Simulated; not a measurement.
# AlN (Fm-3m): converging a phonon calculation, part 3 of 3

Wanted: convergence of the phonons of AlN (Fm-3m) against cost.

DFT LDA, scalar-relativistic, plane waves, PAW; PAW set soft_1.

So far. Step 11 (Another k mesh, q mesh 2×2×2): The highest optical mode at the zone centre (no LO-TO term) is 478.1 cm⁻¹, +0.0 cm⁻¹ against the base run. Step 12 (Another k mesh, k-mesh 18×18×18, q mesh 2×2×2): The highest optical mode at the zone centre (no LO-TO term) is 478.1 cm⁻¹, -0.0 cm⁻¹ against the base run. The relaxed cell has a = 4.010 Å (conventional setting).

### Step 15. Another cutoff, cutoff 230 eV, q mesh 2×2×2

The cutoff is set to 230 eV on a small fixed q mesh.

input.yaml reads:

```yaml
crystal:
  lattice:
    - [0.0, 2.0050964203, 2.0050964203]
    - [2.0050964203, 0.0, 2.0050964203]
    - [2.0050964203, 2.0050964203, 0.0]
  atoms:
    - { symbol: Al, position: [0.5, 0.5, 0.5] }
    - { symbol: "N", position: [0.0, 0.0, 0.0] }
kpoints:
  mp_grid: { grid: [12, 12, 12] }
hamiltonian:
  xc: lda
  pseudopotentials: { kind: paw, paw: { folder: soft_1 }, xc_functional: pbe }
scf:
  occupations: { method: fixed }
output:
  eigenvalues: true
phonons:
  method: dfpt
  qmesh: [2, 2, 2]
  temperatures: { t_max: 1000, t_step: 50 }
  qpath:
    path:
      - [[0.0, 0.0, 0.0], [0.5, 0.0, 0.5], [0.625, 0.25, 0.625]]
      - [[0.375, 0.375, 0.75], [0.0, 0.0, 0.0], [0.5, 0.5, 0.5], [0.5, 0.25, 0.75], [0.5, 0.0, 0.5]]
    npoints: 10
basis:
  ecutwfc: 230
```

Run with:

```sh
$ dft run input.yaml --threads 4 --pin off --max-ram 10240MiB --backend cpu --events-out ev --progress --plain --runs-dir out
```

Numbers of over 12 decimals in the logs are rounded to 6 here.

What it wrote:

```text
[...]
Crystal: 2 atoms, lattice volume = 16.123 Å³
Basis set: ecut = 230 eV, 137 PW (Γ), exchange–correlation on 30×30×30 points (8 copies of the dense FFT grid, shifted against one another)
Bands: 8, of which v1, the nominal top of the filled ones, is band 4 counted from 1 (3 counted from 0)
Symmetry: 48 space group operations
k-points: 72 of 1728
[...]
SCF iter   1: F=—  HF=-889.098431 eV  |F-HF|=—  |Δ(HF+E_count)|=         —  Δρ=1.14e-1  dr2=2.26e0  ethr=3.10e-3  ⟨swp⟩=4.0  Hψ=3527  notcnv=0  defer=128
[...]
SCF iter   8: F=-888.244716 eV  HF=-888.244716 eV  |F-HF|=4.55e-13  |Δ(HF+E_count)|=  9.78e-12  Δρ=4.70e-8  dr2=2.36e-13  ethr=1.00e-12  ⟨swp⟩=4.6  Hψ=2201  notcnv=0
SCF 1 converged in 8 iterations: F = -888.244716 eV  dr2 = 2.36e-13
[...]
k-points: 163 of 1728 (irreducible under 8 space group operations, time reversal used)
[...]
SCF iter   3: F=-888.244716 eV  HF=-888.244716 eV  |F-HF|=4.55e-13  |Δ(HF+E_count)|=  4.55e-13  Δρ=7.15e-8  dr2=5.20e-13  ethr=1.00e-12  ⟨swp⟩=1.0  Hψ=3260  notcnv=0
SCF 2 converged in 3 iterations: F = -888.244716 eV  dr2 = 5.20e-13
[...]
SCF converged after 8 iterations
Free energy (F): -888.244716 eV
[...]
Internal energy: -888.244716 eV  (E = F + TS)
E sigma→0 (E₀):  -888.244716 eV
Fermi energy:    11.283828 eV
[...]
--- Band table (eV; the first three rows and the last of 72) ---
[...]
ASR residual: 1.078e-5 → 0.000e0 eV/Å²; symmetrization residual: 5.835e-7 eV/Å²
  ASR residual per site (eV/Å²): 1.08e-5 8.04e-6
  Γ frequencies (cm⁻¹): 0.00 0.00 0.00 566.54 566.54 566.54
[...]
ε∞ (high-frequency dielectric tensor):
        5.112765    -0.000000    -0.000000
        0.000000     5.112765    -0.000000
        0.000000    -0.000000     5.112765
[...]
Born effective charges Z* (e; rows j = field, columns β = displacement):
    site 0:
         2.93373    0.00000   -0.00000
        -0.00000    2.93373   -0.00000
        -0.00000    0.00000    2.93373
    site 1:
        -2.93373   -0.00000    0.00000
         0.00000   -2.93373    0.00000
         0.00000   -0.00000   -2.93373
  Z* charge neutrality: 5.193e-6 e pre-enforcement
[...]
optical modes at Γ without the LO–TO term, one row a degenerate level:
      ω (cm⁻¹)  modes    IR ((D/Å)²/amu)
        566.54      3            64.6062
  optical modes at Γ + LO–TO along q̂ = [1.0000, 0.0000, 0.0000]:
      ω (cm⁻¹)  modes    IR ((D/Å)²/amu)
        566.54      2            43.0708
        937.11      1            21.5354
  optical modes at Γ + LO–TO along q̂ = [0.0000, 1.0000, 0.0000]:
      ω (cm⁻¹)  modes    IR ((D/Å)²/amu)
        566.54      2            43.0708
        937.11      1            21.5354
  optical modes at Γ + LO–TO along q̂ = [0.0000, 0.0000, 1.0000]:
      ω (cm⁻¹)  modes    IR ((D/Å)²/amu)
        566.54      2            43.0708
        937.11      1            21.5354
--- Phonons (arbitrary-q DFPT): 3 irreducible q on the 2×2×2 mesh ---
[...]
interpolated dispersion: 63 rows × 6 modes
[...]
```

Run time: 5 s. Hardware: 4 threads of Arm Neoverse V1, shared host; peak memory 0.42 GiB; 16 s of CPU time.

The run finished; it serves as a test, and its numbers are not taken as the result.

### Step 16. Another cutoff, cutoff 290 eV, q mesh 2×2×2

The cutoff is set to 290 eV on a small fixed q mesh.

input.yaml: that of step 15 with these lines changed.

```diff
@@ -27,2 +27,2 @@
 basis:
-  ecutwfc: 230
+  ecutwfc: 290
```

What it wrote:

```text
[...]
Crystal: 2 atoms, lattice volume = 16.123 Å³
Basis set: ecut = 290 eV, 169 PW (Γ), exchange–correlation on 32×32×32 points (8 copies of the dense FFT grid, shifted against one another)
Bands: 8, of which v1, the nominal top of the filled ones, is band 4 counted from 1 (3 counted from 0)
Symmetry: 48 space group operations
k-points: 72 of 1728
[...]
SCF iter   1: F=—  HF=-890.363326 eV  |F-HF|=—  |Δ(HF+E_count)|=         —  Δρ=1.27e-1  dr2=2.88e0  ethr=3.10e-3  ⟨swp⟩=4.0  Hψ=3559  notcnv=0  defer=122
[...]
SCF iter   8: F=-889.328952 eV  HF=-889.328952 eV  |F-HF|=1.14e-13  |Δ(HF+E_count)|=  2.84e-12  Δρ=9.45e-9  dr2=5.67e-15  ethr=1.00e-12  ⟨swp⟩=5.2  Hψ=2828  notcnv=0
SCF 1 converged in 8 iterations: F = -889.328952 eV  dr2 = 5.67e-15
[...]
k-points: 163 of 1728 (irreducible under 8 space group operations, time reversal used)
[...]
SCF iter   3: F=-889.328952 eV  HF=-889.328952 eV  |F-HF|=4.55e-13  |Δ(HF+E_count)|=  4.55e-13  Δρ=7.60e-8  dr2=6.47e-13  ethr=1.00e-12  ⟨swp⟩=1.0  Hψ=3260  notcnv=0
SCF 2 converged in 3 iterations: F = -889.328952 eV  dr2 = 6.47e-13
[...]
SCF converged after 8 iterations
Free energy (F): -889.328952 eV
[...]
Internal energy: -889.328952 eV  (E = F + TS)
E sigma→0 (E₀):  -889.328952 eV
Fermi energy:    11.317300 eV
[...]
--- Band table (eV; the first three rows and the last of 72) ---
[...]
ASR residual: 6.443e-6 → 0.000e0 eV/Å²; symmetrization residual: 1.330e-7 eV/Å²
  ASR residual per site (eV/Å²): 2.41e-6 6.44e-6
  Γ frequencies (cm⁻¹): 0.00 0.00 0.00 480.52 480.52 480.52
[...]
ε∞ (high-frequency dielectric tensor):
        5.058274    -0.000000    -0.000000
        0.000000     5.058274    -0.000000
        0.000000    -0.000000     5.058274
[...]
Born effective charges Z* (e; rows j = field, columns β = displacement):
    site 0:
         2.96113    0.00000   -0.00000
        -0.00000    2.96113    0.00000
        -0.00000   -0.00000    2.96113
    site 1:
        -2.96113   -0.00000    0.00000
         0.00000   -2.96113   -0.00000
         0.00000    0.00000   -2.96113
  Z* charge neutrality: 5.089e-6 e pre-enforcement
[...]
optical modes at Γ without the LO–TO term, one row a degenerate level:
      ω (cm⁻¹)  modes    IR ((D/Å)²/amu)
        480.52      3            65.8187
  optical modes at Γ + LO–TO along q̂ = [1.0000, 0.0000, 0.0000]:
      ω (cm⁻¹)  modes    IR ((D/Å)²/amu)
        480.52      2            43.8791
        897.04      1            21.9396
  optical modes at Γ + LO–TO along q̂ = [0.0000, 1.0000, 0.0000]:
      ω (cm⁻¹)  modes    IR ((D/Å)²/amu)
        480.52      2            43.8791
        897.04      1            21.9396
  optical modes at Γ + LO–TO along q̂ = [0.0000, 0.0000, 1.0000]:
      ω (cm⁻¹)  modes    IR ((D/Å)²/amu)
        480.52      2            43.8791
        897.04      1            21.9396
--- Phonons (arbitrary-q DFPT): 3 irreducible q on the 2×2×2 mesh ---
[...]
interpolated dispersion: 63 rows × 6 modes
[...]
```

It took 6.1 s on 4 threads; peak memory 0.39 GiB.

The run finished; it serves as a test, and its numbers are not taken as the result.

### Step 17. Another cutoff, cutoff 360 eV, q mesh 2×2×2

The cutoff is set to 360 eV on a small fixed q mesh.

input.yaml: that of step 16 with these lines changed.

```diff
@@ -27,2 +27,2 @@
 basis:
-  ecutwfc: 290
+  ecutwfc: 360
```

What it wrote:

```text
[...]
Crystal: 2 atoms, lattice volume = 16.123 Å³
Basis set: ecut = 360 eV, 259 PW (Γ), exchange–correlation on 36×36×36 points (8 copies of the dense FFT grid, shifted against one another)
Bands: 8, of which v1, the nominal top of the filled ones, is band 4 counted from 1 (3 counted from 0)
Symmetry: 48 space group operations
k-points: 72 of 1728
[...]
optical modes at Γ + LO–TO along q̂ = [0.0000, 1.0000, 0.0000]:
      ω (cm⁻¹)  modes    IR ((D/Å)²/amu)
        475.03      2            43.6835
        893.95      1            21.8417
  optical modes at Γ + LO–TO along q̂ = [0.0000, 0.0000, 1.0000]:
      ω (cm⁻¹)  modes    IR ((D/Å)²/amu)
        475.03      2            43.6835
        893.95      1            21.8417
--- Phonons (arbitrary-q DFPT): 3 irreducible q on the 2×2×2 mesh ---
[...]
interpolated dispersion: 63 rows × 6 modes
[...]
[key lines of the parts left out:]
SCF converged after 7 iterations
Free energy (F): -889.626186 eV
Fermi energy:    11.283043 eV
```

Elapsed: 7.5 s, on 4 threads; peak memory 0.41 GiB.

The highest optical mode at the zone centre (no LO-TO term) is 475.0 cm⁻¹, -3.1 cm⁻¹ against the base run.

### Step 18. Another cutoff, cutoff 550 eV, q mesh 2×2×2

The cutoff is set to 550 eV on a small fixed q mesh.

input.yaml: that of step 17 with these lines changed.

```diff
@@ -27,2 +27,2 @@
 basis:
-  ecutwfc: 360
+  ecutwfc: 550
```

What it wrote:

```text
[...]
Crystal: 2 atoms, lattice volume = 16.123 Å³
Basis set: ecut = 550 eV, 459 PW (Γ), exchange–correlation on 48×48×48 points (8 copies of the dense FFT grid, shifted against one another)
Bands: 8, of which v1, the nominal top of the filled ones, is band 4 counted from 1 (3 counted from 0)
Symmetry: 48 space group operations
k-points: 72 of 1728
[...]
optical modes at Γ + LO–TO along q̂ = [0.0000, 1.0000, 0.0000]:
      ω (cm⁻¹)  modes    IR ((D/Å)²/amu)
        478.19      2            43.6659
        895.60      1            21.8329
  optical modes at Γ + LO–TO along q̂ = [0.0000, 0.0000, 1.0000]:
      ω (cm⁻¹)  modes    IR ((D/Å)²/amu)
        478.19      2            43.6659
        895.60      1            21.8329
--- Phonons (arbitrary-q DFPT): 3 irreducible q on the 2×2×2 mesh ---
[...]
interpolated dispersion: 63 rows × 6 modes
[...]
[key lines of the parts left out:]
SCF converged after 7 iterations
Free energy (F): -889.666725 eV
Fermi energy:    11.283259 eV
```

The job ended after 11 s (4 threads; peak memory 0.47 GiB; 40 s of CPU time).

Frequencies (cm⁻¹) solved at each irreducible wavevector; negative means imaginary. Frequencies by wavevector, by row:

```csv
q in reciprocal lattice units,star,mode 1,mode 2,mode 3,mode 4,mode 5,mode 6
0 0 0,1,0,0,0,478.2,478.2,478.2
0 0 -0.5,4,310.8,310.8,459.6,459.6,688.4,763.7
0 -0.5 -0.5,3,334.2,334.2,476.2,581.1,581.1,731.2
```

The highest optical mode at the zone centre (no LO-TO term) is 478.2 cm⁻¹, +0.1 cm⁻¹ against the base run.

### Step 19. Summary of results

```
mean frequency, q mesh 2×2×2                                             : 494 cm⁻¹
mean frequency, q mesh 3×3×3                                             : 498 cm⁻¹
mean frequency, q mesh 6×6×6                                             : 500 cm⁻¹
highest optical mode at the zone centre (no LO-TO term), k-mesh 4×4×4    : 474 cm⁻¹
highest optical mode at the zone centre (no LO-TO term), k-mesh 6×6×6    : 478 cm⁻¹
highest optical mode at the zone centre (no LO-TO term), k-mesh 8×8×8    : 478 cm⁻¹
highest optical mode at the zone centre (no LO-TO term), k-mesh 12×12×12 : 478 cm⁻¹
highest optical mode at the zone centre (no LO-TO term), k-mesh 18×18×18 : 478 cm⁻¹
highest optical mode at the zone centre (no LO-TO term), cutoff 170 eV   : 487 cm⁻¹
highest optical mode at the zone centre (no LO-TO term), cutoff 230 eV   : 567 cm⁻¹
highest optical mode at the zone centre (no LO-TO term), cutoff 290 eV   : 481 cm⁻¹
highest optical mode at the zone centre (no LO-TO term), cutoff 360 eV   : 475 cm⁻¹
highest optical mode at the zone centre (no LO-TO term), cutoff 550 eV   : 478 cm⁻¹
```

What this shows: Over the whole q mesh series, coarse runs included, the mean frequency runs from 494.0 to 499.5 cm⁻¹; from 3×3×3 on it stays within 1.6 cm⁻¹ of the finest run (6×6×6), against a tolerance of 5.0. Over the whole k mesh series, coarse runs included, the lowest mode on the q mesh (acoustic modes at Γ apart) runs from 310.8 to 311.0 cm⁻¹; from 6×6×6 on all solved modes stay within 2.2 cm⁻¹ of the finest run (18×18×18), against a tolerance of 7.6. Over the whole cutoff series, coarse runs included, the lowest mode on the q mesh (acoustic modes at Γ apart) runs from 264.6 to 345.9 cm⁻¹; from 360 eV on all solved modes stay within 3.2 cm⁻¹ of the finest run (550 eV), against a tolerance of 7.6. All runs share the cell relaxed at the base settings, which is not exactly at rest under another k mesh or cutoff. The PAW files were made for PBE and serve the other functionals too. These are harmonic frequencies at zero temperature: anharmonic shifts, linewidths and thermal expansion are left out.

[Logs are printed without paths, hosts, clocks, repeated set-up lines and the standing remarks that a program may print on its own settings, such as how far it seeks lower states.]

[Hosts, paths, dates, database ids (printed as entryN), source tags and the programs' standing remarks are cut or masked in the printed files.]
